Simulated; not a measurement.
## CdO (Monteponite, Fm-3m): phonons against volume

Wanted: mode Grüneisen parameters of CdO (Monteponite) and a free-energy fit over volumes.

Experimental results on record:
- heat capacity C_P per formula unit 43.7 J/mol/K near room temperature (given in “High-Throughput Prediction of Finite-Temperature Properties using the Quasi-Harmonic Approximation”, 2016, arXiv:1603.06924)

Method: DFT PBEsol, scalar-relativistic, plane waves, PAW.

**1. The structure**

It takes space group Fm-3m (No. 225, cubic). Conventional cell: a = 4.699 Å, b = 4.699 Å, c = 4.699 Å, α = 90.00°, β = 90.00°, γ = 90.00°. Nearest to Cd lie 6 O at 2.35 Å. Nearest to O lie 6 Cd at 2.35 Å. Farther neighbours and most contacts between anions are not listed.

**2. Probe on a coarse mesh**

Before spending time, one coarse run tells the gap and the pressure of the starting cell.

input.yaml reads:

```yaml
crystal:
  lattice:
    - [0.0, 2.3495, 2.3495]
    - [2.3495, 0.0, 2.3495]
    - [2.3495, 2.3495, 0.0]
  atoms:
    - { symbol: Cd, position: [0.0, 0.0, 0.0] }
    - { symbol: O, position: [0.5, 0.5, 0.5] }
kpoints:
  mp_grid: { grid: [6, 6, 6] }
hamiltonian:
  xc: pbesol
scf:
  occupations: { method: gaussian, width: 0.1 }
  lower_state_search: "off"
output:
  forces: true
  stress: true
  eigenvalues: true
```

Command:

```
dft run input.yaml --threads 8 --pin off --max-ram 16384MiB --backend cpu --events-out ev --progress --plain --runs-dir out
```

Numbers of over 12 decimals in the logs are rounded to 6 here.

The program printed:

```text
Engine: dft, aarch64-unknown-linux-gnu
Pseudopotentials: kind: paw
Pseudopotential: Cd, paw, valence charge 20, recommended cutoff 420 eV (normal), Cd.paw
Pseudopotential: O, paw, valence charge 6, recommended cutoff 420 eV (normal), O.paw
Functional definition: PBEsol
  exchange = pbesol_x
  correlation = pbesol_c
Crystal: 2 atoms, lattice volume = 25.939 Å³
Basis set: ecut = 420 eV, 531 PW (Γ), exchange–correlation on 48×48×48 points (8 copies of the dense FFT grid, shifted against one another)
Bands: 17, of which v1, the nominal top of the filled ones, is band 13 counted from 1 (12 counted from 0)
Symmetry: 48 space group operations
Space group: Fm-3m (ITA 225), of the structure as read, at distance tolerance 3.0e-5 Å
k-points: 16 of 216
Non-local potential: Cd, projectors of the file, l = 0: 3, l = 1: 2, l = 2: 2, l = 3: 1
Non-local potential: O, projectors of the file, l = 0: 2, l = 1: 2, l = 2: 1
PAW form: soft (Blöchl's): semilocal exchange-correlation on the pseudo side does not see the compensation charge
PAW frozen core: Cd, regenerated for the run's functional, and the local potential with it (the file was generated under x = pbe(κ = 0.804, μ = 0.219515), c = pbe(β = 0.066725))
PAW frozen core: O, regenerated for the run's functional, and the local potential with it (the file was generated under x = pbe(κ = 0.804, μ = 0.219515), c = pbe(β = 0.066725))
PAW one-centre angular grid: Cd, 590 points (default); XC on 64 Gauss nodes
PAW one-centre angular grid: O, 110 points (default); XC on 64 Gauss nodes
Initial density: superposition of atomic densities (neutral atoms: chi_scale 0, normalization atom), corrected by the library's trained network
Initial wavefunctions: pseudopotential atomic-orbital guess
Functional: x = pbesol(κ = 0.804, μ = 0.123457), c = pbesol(β = 0.046)
SCF iter   1: F=—  HF=-8744.501010 eV  |F-HF|=—  |Δ(HF+E_count)|=         —  Δρ=1.63e-2  dr2=5.92e-2  ethr=1.77e-3  ⟨swp⟩=4.6  Hψ=1156  notcnv=0
preconditioner: auto → none  [insulator: Δε(μ)=1.360 eV  Ē_g=15.253 eV  σ=0.100 eV  W_gap=0.89  n_scr=14 (ndim 8)  ℏωp=30.9 eV  f_vac=0.000  D(μ)=0.25/eV (n_scr^D=0)  ε∞_Penn≈5.1]
SCF iter   2: F=—  HF=-8744.487374 eV  |F-HF|=—  |Δ(HF+E_count)|=   1.36e-2  Δρ=5.22e-3  dr2=7.39e-3  ethr=2.28e-4  ⟨swp⟩=2.0  Hψ=433  notcnv=0
SCF iter   3: F=—  HF=-8744.485726 eV  |F-HF|=—  |Δ(HF+E_count)|=   1.65e-3  Δρ=1.03e-3  dr2=1.67e-4  ethr=2.84e-5  ⟨swp⟩=2.0  Hψ=331  notcnv=0
SCF iter   4: F=—  HF=-8744.485673 eV  |F-HF|=—  |Δ(HF+E_count)|=   5.21e-5  Δρ=3.10e-4  dr2=1.15e-5  ethr=6.41e-7  ⟨swp⟩=2.5  Hψ=491  notcnv=0
SCF iter   5: F=—  HF=-8744.485667 eV  |F-HF|=—  |Δ(HF+E_count)|=   6.49e-6  Δρ=1.97e-5  dr2=6.85e-8  ethr=4.43e-8  ⟨swp⟩=1.4  Hψ=294  notcnv=0
SCF iter   6: F=-8744.485667 eV  HF=-8744.485667 eV  |F-HF|=4.09e-10  |Δ(HF+E_count)|=   1.80e-9  Δρ=2.12e-6  dr2=3.14e-10  ethr=2.64e-10  ⟨swp⟩=2.0  Hψ=953  notcnv=0
SCF 1 converged in 6 iterations: F = -8744.485667 eV  dr2 = 3.14e-10
  greatest PAW one-centre occupation: 1.000 electrons in one spin orbital (limit 2), on the Cd atom at site 0 (counted from 0), in its partial waves of l = 0
SCF converged after 6 iterations
Free energy (F): -8744.485667 eV
Harris-Foulkes:  -8744.485667 eV  (|F-HF|=4.09e-10)
Internal energy: -8744.484418 eV  (E = F + TS)
E sigma→0 (E₀):  -8744.485042 eV
Entropy (-TS):   -0.001249 eV (-0.625 meV/atom)
Fermi energy:    12.624497 eV
--- Per-component energies (eV) ---
  E_band       = -354.720920
  E_kinetic    = 678.713196
  E_local      = -3034.514186  (includes V_loc(G=0)·N_el)
  E_nonlocal   = 87.202997
  E_hartree    = 1402.879485
  E_xc         = -247.773122
  E_vxc        = -313.857888  (∫ρ·V_xc dr)
  E_paw        = -4167.772334  (= ΣΔE_a)
  E_vpaw       = -578.026885  (= ΣTr[D̂ρ^β])
  E_aug_tail   = 0.002372  (compensation charges beyond the density's cutoff)
  E_ewald      = -3463.600073
  E_core_change = 0.377248  (= ΣΔE_core)
  E_smearing   = -0.001249  (= −TS)
  E_closure    = 0.000000  (closes the sum)
  Σ components = -8744.485667   (vs F -8744.485667, Δ=0.00e0)
--- Forces (eV/Å), atoms counted from 1 ---
  atom   1  Cd    -0.00000000     0.00000000     0.00000000
  atom   2  O      0.00000000    -0.00000000    -0.00000000
  max |Σ_I F_I| component: 1.25e-29 eV/Å
--- Stress (GPa, compression-positive) ---
       -0.753984       0.000000       0.000000
        0.000000      -0.753984      -0.000000
        0.000000       0.000000      -0.753984
  P = ⅓ Tr σ = -0.7540 GPa (-7.540 kbar)
--- Band table (eV; the first three rows and the last of 16) ---
  k-point 0: bands = [... 9 lower, 6.1827, 11.1416, 11.1416, 11.1416, 12.0230, 26.8385, 29.4255, 29.4255]
  k-point 1: bands = [... 9 lower, 6.0938, 9.5979, 11.5124, 11.5124, 13.9862, 24.4029, 27.5618, 27.5618]
  k-point 2: bands = [... 9 lower, 6.3125, 8.7761, 12.2021, 12.2021, 15.9992, 21.0929, 25.2148, 25.2148]
  k-point 15: bands = [... 9 lower, 6.7975, 8.9603, 9.8908, 10.5461, 17.7853, 21.0407, 21.9238, 23.9374]
```

The job ended after 0.84 s (8 threads of Arm Neoverse V1, shared host; peak memory 0.28 GiB; 1.5 s of CPU time).

Reading the cycles: dr2 is the Hartree energy of the density residual (eV), the measure of convergence; HF is the Harris–Foulkes estimate of the energy, which meets the free energy F at convergence.

This step gave:

| Quantity | Value |
| --- | --- |
| pressure | -0.7540 GPa |
| volume per atom | 12.97 Å³/atom |
| gap on the k-mesh | 0 eV |

The start is under -0.75 GPa at this level and looks like a metal on this mesh.

**3. Finding the static equilibrium**

Phonons are second derivatives about a minimum, so cell and atoms are relaxed first, inside the symmetry of the start.

Edit input.yaml of step 2 so:

```diff
@@ -9,3 +9,3 @@
 kpoints:
-  mp_grid: { grid: [6, 6, 6] }
+  mp_grid: { grid: [16, 16, 16] }
 hamiltonian:
@@ -19 +19,6 @@
   eigenvalues: true
+relax:
+  adjacent_minimum: "off"
+  f_tol: 0.005
+  max_steps: 80
+  cell: { stress_tol: 0.05 }
```

The program printed:

```text
[...]
Crystal: 2 atoms, lattice volume = 25.939 Å³
Basis set: ecut = 420 eV, 531 PW (Γ), exchange–correlation on 48×48×48 points (8 copies of the dense FFT grid, shifted against one another)
Bands: 17, of which v1, the nominal top of the filled ones, is band 13 counted from 1 (12 counted from 0)
Symmetry: 48 space group operations
[...]
k-points: 145 of 4096
[...]
SCF iter   1: F=—  HF=-8744.499263 eV  |F-HF|=—  |Δ(HF+E_count)|=         —  Δρ=1.63e-2  dr2=5.90e-2  ethr=1.77e-3  ⟨swp⟩=4.7  Hψ=10631  notcnv=0
[...]
SCF iter   6: F=-8744.484135 eV  HF=-8744.484135 eV  |F-HF|=4.40e-10  |Δ(HF+E_count)|=   2.40e-9  Δρ=2.10e-6  dr2=2.94e-10  ethr=3.22e-10  ⟨swp⟩=2.0  Hψ=8642  notcnv=0
SCF 1 converged in 6 iterations: F = -8744.484135 eV  dr2 = 2.94e-10
[...]
relax step   1: F+E_penalty+E_count = -8744.48413513 eV  Δ(F+E_penalty+E_count) = +0.000e0 eV  max|allowed force component| = 8.743e-30 eV/Å  Δτ_max = 0.0000 Å  P = -0.788 GPa  Ω = 25.939 Å³  (6 SCF iters, dr2 threshold 1.00e-7 eV, accepted)
Crystal: 2 atoms, lattice volume = 25.770 Å³
[...]
iter 1 solved again at ethr=2.64e-7 eV; its pass at ethr=3.10e-3 eV (dr2=6.87e-5 eV) is discarded
[...]
SCF iter   6: F=-8744.485015 eV  HF=-8744.485015 eV  |F-HF|=3.64e-12  |Δ(HF+E_count)|=  4.18e-11  Δρ=6.59e-8  dr2=4.90e-13  ethr=1.00e-12  ⟨swp⟩=1.0  Hψ=5675  notcnv=0
SCF 2 converged in 6 iterations: F = -8744.485015 eV  dr2 = 4.90e-13
relax step   2: F+E_penalty+E_count = -8744.48501517 eV  Δ(F+E_penalty+E_count) = -8.800e-4 eV  max|allowed force component| = 1.103e-29 eV/Å  Δτ_max = 0.0000 Å  P = +0.183 GPa  Ω = 25.770 Å³  energy of the carried Pulay correction = +5.576e-4 eV  (6 SCF iters, dr2 threshold 2.00e-7 eV, accepted)
Crystal: 2 atoms, lattice volume = 25.802 Å³
[...]
SCF iter   6: F=-8744.484928 eV  HF=-8744.484928 eV  |F-HF|=5.46e-12  |Δ(HF+E_count)|=  1.82e-12  Δρ=1.07e-8  dr2=7.11e-15  ethr=1.00e-12  ⟨swp⟩=1.0  Hψ=5510  notcnv=0
SCF 3 converged in 6 iterations: F = -8744.484928 eV  dr2 = 7.11e-15
relax step   3: F+E_penalty+E_count = -8744.48492823 eV  Δ(F+E_penalty+E_count) = +8.695e-5 eV  max|allowed force component| = 4.421e-30 eV/Å  Δτ_max = 0.0000 Å  P = -0.002 GPa  Ω = 25.802 Å³  energy of the carried Pulay correction = +4.527e-4 eV  (6 SCF iters, dr2 threshold 8.40e-8 eV, accepted)
[...]
SCF iter   6: F=-8744.484491 eV  HF=-8744.484491 eV  |F-HF|=1.82e-12  |Δ(HF+E_count)|=    0.00e0  Δρ=1.13e-8  dr2=1.07e-14  ethr=1.00e-12  ⟨swp⟩=3.0  Hψ=8555  notcnv=0
SCF 4 converged in 6 iterations: F = -8744.484491 eV  dr2 = 1.07e-14
relax step   4: F+E_penalty+E_count = -8744.48449107 eV  Δ(F+E_penalty+E_count) = +4.372e-4 eV  max|allowed force component| = 5.949e-30 eV/Å  Δτ_max = 0.0000 Å  P = -0.027 GPa  Ω = 25.802 Å³  stress off target by 2.70e-2 GPa  SCF on the basis re-selected at this cell (its energy is not comparable with the rows above)  (6 SCF iters)
basis re-selected at this cell: Δ(F+E_penalty+E_count) = +4.372e-4 eV, ΔP = -0.025 GPa vs the last step (what re-selecting the basis moved, of the pressure what is left beyond the Pulay correction that the steps carried, after the strain that the cell walked since its last selection, with what the two solves' SCF thresholds leave and, on support functions, any second-order correction that the steps lacked; it is no m [...]
SCF converged after 6 iterations
Free energy (F): -8744.484491 eV
[...]
Internal energy: -8744.483893 eV  (E = F + TS)
E sigma→0 (E₀):  -8744.484192 eV
Entropy (-TS):   -0.000598 eV (-0.299 meV/atom)
Fermi energy:    12.721396 eV
[...]
--- Stress (GPa, compression-positive) ---
       -0.027010      -0.000000       0.000000
       -0.000000      -0.027010      -0.000000
        0.000000      -0.000000      -0.027010
  P = ⅓ Tr σ = -0.0270 GPa (-0.270 kbar)
--- Band table (eV; the first three rows and the last of 145) ---
  k-point 0: bands = [... 9 lower, 6.2850, 11.2308, 11.2308, 11.2308, 12.1418, 26.9484, 29.5704, 29.5704]
  k-point 1: bands = [... 9 lower, 6.2529, 10.7494, 11.2900, 11.2900, 12.6804, 26.5575, 29.0102, 29.2044]
  k-point 2: bands = [... 9 lower, 6.1936, 10.0794, 11.4549, 11.4549, 13.5270, 25.4499, 28.3670, 28.3670]
  k-point 144: bands = [... 9 lower, 6.9032, 9.5830, 9.5830, 10.7322, 18.6110, 21.4498, 21.4498, 23.3061]
--- Relaxed structure (3 steps of the walk, 3 accepted, 1 SCFs on fresh bases) ---
  F+E_penalty+E_count = -8744.48449107 eV   max|allowed force component| = 5.949e-30 eV/Å   (the final SCF, on the basis selected at the relaxed cell)
  cell:  # Å, volume = 25.8017 Å³
    - [0, 2.345341, 2.345341]
    - [2.345341, 0, 2.345341]
    - [2.345341, 2.345341, 0]
  atoms:
    - { symbol: Cd, position: [0, 0, 0] }
    - { symbol: O, position: [0.5, 0.5, 0.5] }
```

It took 2.4 s on 8 threads; peak memory 0.38 GiB; 15 s of CPU time.

Relaxation path:

```tsv
step	energy less that of the first step (eV)	largest force component (eV/Å)	pressure (GPa)	volume (Å³)
1	0.0000	0.0000	-0.79	25.94
2	-0.0009	0.0000	0.18	25.77
3	-0.0008	0.0000	0.00	25.80
4*	-0.0004	0.0000	-0.03	25.80
```

Relaxation steps marked * repeat the geometry before them on a plane-wave basis chosen anew for their cell, so energy and pressure can jump there.

The run keeps the 48 symmetry operations that it works with, so distortions that break them were not tested.

```tsv
conventional cell, symmetrised	before	after	change
a (Å)	4.699	4.691	-0.2 %
b (Å)	4.699	4.691	-0.2 %
c (Å)	4.699	4.691	-0.2 %
volume (Å³/atom)	12.97	12.90	-0.5 %
```

The relaxed structure:

```xyz
2
Lattice="0.0000 2.3453 2.3453 2.3453 0.0000 2.3453 2.3453 2.3453 0.0000" Properties=species:S:1:pos:R:3 pbc="T T T"
Cd    0.0000    0.0000    0.0000
O     2.3453    2.3453    2.3453
```

Numbers from this step:

- pressure: -0.02701 GPa
- volume per atom: 12.90 Å³/atom

The cell shrank by 0.5 % in volume.

**4. Tight relaxation**

The thresholds are tightened for a last relaxation ahead of the phonons, and where mesh or smearing change with them the cell follows.

input.yaml, the sections that differ from step 3:

```yaml
crystal:
  lattice:
    - [0.0, 2.3453408959, 2.3453408959]
    - [2.3453408959, 0.0, 2.3453408959]
    - [2.3453408959, 2.3453408959, 0.0]
  atoms:
    - { symbol: Cd, position: [0.0, 0.0, 0.0] }
    - { symbol: O, position: [0.5, 0.5, 0.5] }
scf:
  occupations: { method: methfessel_paxton, width: 0.2 }
  lower_state_search: "off"
relax:
  adjacent_minimum: "off"
  f_tol: 0.001
  max_steps: 60
  cell: { stress_tol: 0.01 }
# kpoints, hamiltonian, output: as in step 3
```

The program printed:

```text
[...]
Crystal: 2 atoms, lattice volume = 25.802 Å³
Basis set: ecut = 420 eV, 531 PW (Γ), exchange–correlation on 48×48×48 points (8 copies of the dense FFT grid, shifted against one another)
Bands: 17, of which v1, the nominal top of the filled ones, is band 13 counted from 1 (12 counted from 0)
Symmetry: 48 space group operations
[...]
k-points: 145 of 4096
[...]
k-point 144: bands = [... 9 lower, 6.9109, 9.5891, 9.5891, 10.7392, 18.6208, 21.4588, 21.4588, 23.3160]
--- Relaxed structure (3 steps of the walk, 3 accepted, 1 SCFs on fresh bases) ---
[...]
cell:  # Å, volume = 25.7923 Å³
    - [0, 2.345056, 2.345056]
    - [2.345056, 0, 2.345056]
    - [2.345056, 2.345056, 0]
  atoms:
    - { symbol: Cd, position: [0, 0, 0] }
    - { symbol: O, position: [0.5, 0.5, 0.5] }
[key lines of the parts left out:]
SCF converged after 3 iterations
Free energy (F): -8744.483000 eV
Fermi energy:    12.692815 eV
P = ⅓ Tr σ = -0.0018 GPa (-0.018 kbar)
```

It took 2.1 s on 8 threads; peak memory 0.38 GiB; 13 s of CPU time.

Little changed from the start: no atom moved by 0.005 Å and no cell edge by 0.1 %.

This step gave:

- pressure: -0.001811 GPa

The residual pressure is -0.0018 GPa, small enough for phonons.

(Part 1 of 3 ends here.)

[Logs are printed without paths, hosts, clocks, repeated set-up lines and the standing remarks that a program may print on its own settings, such as how far it seeks lower states.]

[Hosts, paths, dates, database ids (printed as entryN), source tags and the programs' standing remarks are cut or masked in the printed files.]

[A step with changed settings may run another functional than the one named; its input shows which.]

[Pressures of single members of a volume series are the stress at the run's cutoff; with an incomplete basis they can lie off −dE/dV of the same runs, and they are not shown converged.]
